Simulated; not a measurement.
# V_O in Ga2O3 (C2/m), charge +1, part 2 of 2

Aim: the structure, spin and electronic states of V_O in Ga2O3 (C2/m) with charge +1. The model is a cell of 200 host atoms with 1 O taken out.

Plane-wave PAW DFT, PBEsol; relaxation and single points of a defect supercell at fixed charge in a uniform background.

So far. Step 3 (Single point): The largest moments in the atoms' spheres: O118 0.05, O158 0.05, O97 0.04, O137 0.04, Ga94 0.03, Ga133 0.03 μB.

### 4. Levels and charges at this geometry

Level of this step: plane-wave PAW DFT, PBEsol; single point of a supercell at fixed charge in a uniform background; PAW set soft_1.

The energy is taken again at one point at (¼, ¼, ¼), on the same structure. This run also reports how far each state near the gap is spread, and the spin density at the nuclei.

The sampling is now one point at (¼, ¼, ¼).

Input file qp1_M1.quarter/input.yaml:

```yaml
crystal:
  checkpoint: "../qp1_M1.relax.run"
  host: checkpoint
total_charge: 1
basis:
  ecutwfc: 420
  xc_grid: 2
hamiltonian:
  xc: pbesol
  pseudopotentials: { kind: paw, paw: { folder: soft_1 }, xc_functional: pbe }
kpoints:
  mp_grid: { grid: [1, 1, 1], shift: [0.25, 0.25, 0.25] }
magnetization:
  spin_polarized: true
  initial_magnetization: 1
  spin_locking: { lock_magnetization: hard }
scf:
  occupations: { method: fixed }
  max_iter: 60
output:
  forces: true
  charged_corrections:
    epsilon: [4.1, 4.2, 4.21]
    static_epsilon: [[11.09, 0.0, -0.77], [0.0, 10.92, 0.0], [-0.77, 0.0, 13.61]]
    defect_position: [0.500758, 0.372043, 0.503789]
  eigenvalues: true
  eigenstates: { localisation: true }
  efg: {}
checkpoint:
  read: "../qp1_M1.relax.run"
  write: "../qp1_M1.quarter.run"
  compress: false
  write_wavefunctions: false
  write_every: 100000
```

Run with:

```
dft run input.yaml --threads 32 --pin off --max-ram 84787MiB --backend cuda --events-out ev --progress --plain --runs-dir out --max-vram 78GiB
```

Numbers of over 12 decimals in the logs are rounded to 6 here.

Log:

```text
[...]
GPU FFT provider: cuFFT
GPU libraries: cuBLAS 13.8.1, cuFFT 12.4.0, cuSOLVER 12.3.2
[...]
Crystal: 199 atoms, lattice volume = 2111.995 Å³
Basis set: ecut = 420 eV, 41263 PW (Γ), exchange–correlation on 216×160×180 points (8 copies of the dense FFT grid, shifted against one another)
Bands: 1076, of which v1, the nominal top of the filled ones, is band 877 counted from 1 (876 counted from 0)
Symmetry: 1 space group operations
[...]
k-points: 1
[...]
GPU buffer pool allocated for 777600 grid points (all kernels)
[...]
iter 1 solved again at ethr=7.09e-7 eV; its pass at ethr=3.10e-3 eV (dr2=1.24e-2 eV) is discarded
[...]
SCF iter   8: F=-366283.909082 eV  HF=-366283.909082 eV  |Δ(HF+E_count)|=   4.67e-8  Δρ=3.74e-7 (↑3.74e-7 ↓3.73e-7)  dr2=9.93e-9  dr2_m=2.03e-10  M=1.000 μB ∫|m|=1.061 μB  Hψ=5625
SCF 1 converged in 8 iterations: F = -366283.909082 eV  dr2 = 9.93e-9
[...]
SCF converged after 8 iterations
[...]
Magnetization: 1.0000 μB (877.0000 up, 876.0000 down)
Absolute magnetization: 1.0625 μB (∫|ρ↑−ρ↓|, with the PAW one-centre terms)
[...]
Per-site moments (μB) at R_I (Å): [(-6.941178357022428e-7, 0.800675), (7.669658223876238e-6, 0.801070), (1.169191773623432e-5, 0.756995), [... 6 left out ...]
Free energy (F): -366283.909082 eV
[...]
Internal energy: -366283.909082 eV  (E = F + TS)
E sigma→0 (E₀):  -366283.909082 eV
Fermi energy:    8.751638 (↑ 8.751638, ↓ 7.855402) eV
[...]
--- Forces (eV/Å), atoms counted from 1 ---
  atom   1  Ga     0.00935478     0.00437582     0.00061905
  atom   2  Ga    -0.00025886     0.00185946     0.00484163
  [... 4 atoms left out ...]
  [... 193 more lines of this table ...]
  max |Σ_I F_I| component: 3.11e-5 eV/Å
--- PAW observables at the nuclei: V_zz in 10²¹ V/m², potentials from the cell's mean, atoms counted from 1 ---
  [...]
--- Band table (eV) ---
[...]
```

It took 13 s on 1 × NVIDIA GB200 with 32 threads of Arm Neoverse V2, shared host; peak memory 3 GiB.

Reading the cycles: dr2 is the Hartree energy of the density residual (eV), the measure of convergence; HF is the Harris–Foulkes estimate of the energy, which meets the free energy F at convergence.

Under PBEsol at one point at (¼, ¼, ¼) the largest force component on this structure is 0.12 eV/Å, so it isn't at rest in these settings.

States next to the filling edge at the first k-point, on the run's own zero (eigenstates.tsv). The participation number counts the atoms that a state is spread over, of 199; bands count from 0.

| spin | band | energy (eV) | occupation | participation | largest share on | share |
| --- | --- | --- | --- | --- | --- | --- |
| down | 870 | 7.770 | 1.00 | 26.1 | O36 | 0.08 |
| down | 871 | 7.777 | 1.00 | 27.6 | O35 | 0.07 |
| down | 872 | 7.788 | 1.00 | 86.3 | O59 | 0.02 |
| down | 873 | 7.803 | 1.00 | 22.4 | O175 | 0.09 |
| down | 874 | 7.811 | 1.00 | 20.9 | O165 | 0.09 |
| down | 875 | 7.855 | 1.00 | 73.5 | O189 | 0.03 |
| down | 876 | 9.482 | 0.00 | 8.6 | Ga94 | 0.22 |
| down | 877 | 10.983 | 0.00 | 189.3 | Ga133 | 0.01 |
| down | 878 | 11.418 | 0.00 | 169.6 | Ga94 | 0.02 |
| down | 879 | 11.615 | 0.00 | 162.3 | Ga63 | 0.01 |
| down | 880 | 11.899 | 0.00 | 175.8 | Ga133 | 0.01 |
| up | 871 | 7.775 | 1.00 | 26.7 | O35 | 0.08 |
| up | 872 | 7.784 | 1.00 | 81.7 | O59 | 0.02 |
| up | 873 | 7.802 | 1.00 | 22.1 | O175 | 0.09 |
| up | 874 | 7.811 | 1.00 | 20.8 | O165 | 0.09 |
| up | 875 | 7.854 | 1.00 | 71.8 | O189 | 0.03 |
| up | 876 | 8.752 | 1.00 | 8.8 | Ga94 | 0.22 |
| up | 877 | 10.957 | 0.00 | 192.0 | Ga81 | 0.01 |
| up | 878 | 11.387 | 0.00 | 152.2 | Ga94 | 0.03 |
| up | 879 | 11.591 | 0.00 | 162.2 | Ga81 | 0.02 |
| up | 880 | 11.872 | 0.00 | 169.2 | Ga133 | 0.02 |
| up | 881 | 12.084 | 0.00 | 18.7 | Ga133 | 0.15 |

Under PBEsol at one point at (¼, ¼, ¼), the highest filled state is spin up, spread over 9 of 199 atoms, and the lowest empty one, 0.73 eV above it, is spin down, spread over 9 of 199 atoms.

The largest moments in the atoms' spheres: O118 0.06, O158 0.05, O97 0.04, O137 0.04, Ga94 0.03, Ga133 0.03 μB.

Isotropic hyperfine couplings from the contact spin densities (Fermi contact term with core polarisation, no dipolar part), the largest:

| atom | isotope | distance from the centre (Å) | contact spin density (e/Å³) | A (MHz) |
| --- | --- | --- | --- | --- |
| Ga94 | 69Ga | 1.83 | 5.37 | 855.7 |
| Ga133 | 69Ga | 1.85 | 5.14 | 819.3 |
| Ga72 | 69Ga | 4.59 | 0.145 | 23.1 |
| Ga151 | 69Ga | 4.59 | 0.143 | 22.8 |
| Ga54 | 69Ga | 4.66 | 0.121 | 19.3 |
| O97 | 17O | 2.95 | 0.214 | -19.3 |
| Ga173 | 69Ga | 4.67 | 0.117 | 18.7 |
| O137 | 17O | 2.97 | 0.204 | -18.3 |
| O118 | 17O | 2.95 | 0.198 | -17.8 |
| O158 | 17O | 2.96 | 0.196 | -17.6 |

From the caveats of place-levels on the PBEsol run of this state at one point at (¼, ¼, ¼), each cut to its opening words:

- charge +1 (1 μB): how wide its charge is, is not read beside other atoms or cores, and a band state would take no correction

### 5. Results

```yaml
charge: +1
total_moment: 1.00 μB, locked in the input
energy_gained_in_the_first_finished_relaxation_of_this_state_as_set_up: 3.25 eV, from the randomly displaced start
largest_displacement_from_the_ideal_sites: 0.21 Å
atoms_nearest_to_the_centre: Ga 1.83, Ga 1.85, Ga 2.16, O 2.63, O 2.74, O 2.74 Å
correction_by_place_levels_image_charge_and_alignment_pbesol: 0.08 eV
largest_moment_in_an_atom_s_sphere: 0.05 μB on O118, 3.0 Å from the centre; 1 other comes within a tenth of that
highest_filled_state_at_the_first_k_point: spin up, spread over 9 of 199 atoms
lowest_empty_state_at_the_first_k_point: 0.73 eV above it, spin down, spread over 9 of 199 atoms
largest_moment_in_an_atom_s_sphere: 0.06 μB on O118, 3.0 Å from the centre; 1 other comes within a tenth of that
largest_contact_hyperfine_coupling: 856 MHz (69Ga, Ga94)
```

At charge +1 the cell relaxes by 3.25 eV from its start (a figure that depends in part on that start) in its first finished relaxation; after the last one (PBEsol) atoms stand up to 0.21 Å from the ideal sites; at the first k-point the highest filled state is spread over 9 of 199 atoms and the lowest empty one lies 0.73 eV above it. place-levels (PBEsol) holds charge +1 at 1 μB, and puts (+1/0) at 0.83 eV above the valence top, with a gap of 2.22 eV. The energy fell by 3.253 eV from the randomly displaced start; against the sites as typed, Ga81 ends farthest off, by 0.21 Å, once the mean shift is taken out. Keep in mind: one k-point off the zone centre stands for the whole zone; PBEsol makes the gap too small and tends to spread out bound carriers; force components of up to 0.12 eV/Å remain in a run at the final settings.

[Logs are printed without paths, hosts, clocks, repeated set-up lines and the standing remarks that a program may print on its own settings, such as how far it seeks lower states.]

[Hosts, paths, dates, database ids (printed as entryN), source tags and the programs' standing remarks are cut or masked in the printed files.]

[A defect's name tells the site on which it was built; relaxed atoms can leave that site.]

[For some hosts the program warned that the k-mesh of the response run may be too coarse for force constants and the static dielectric constant; such warnings are not shown here.]
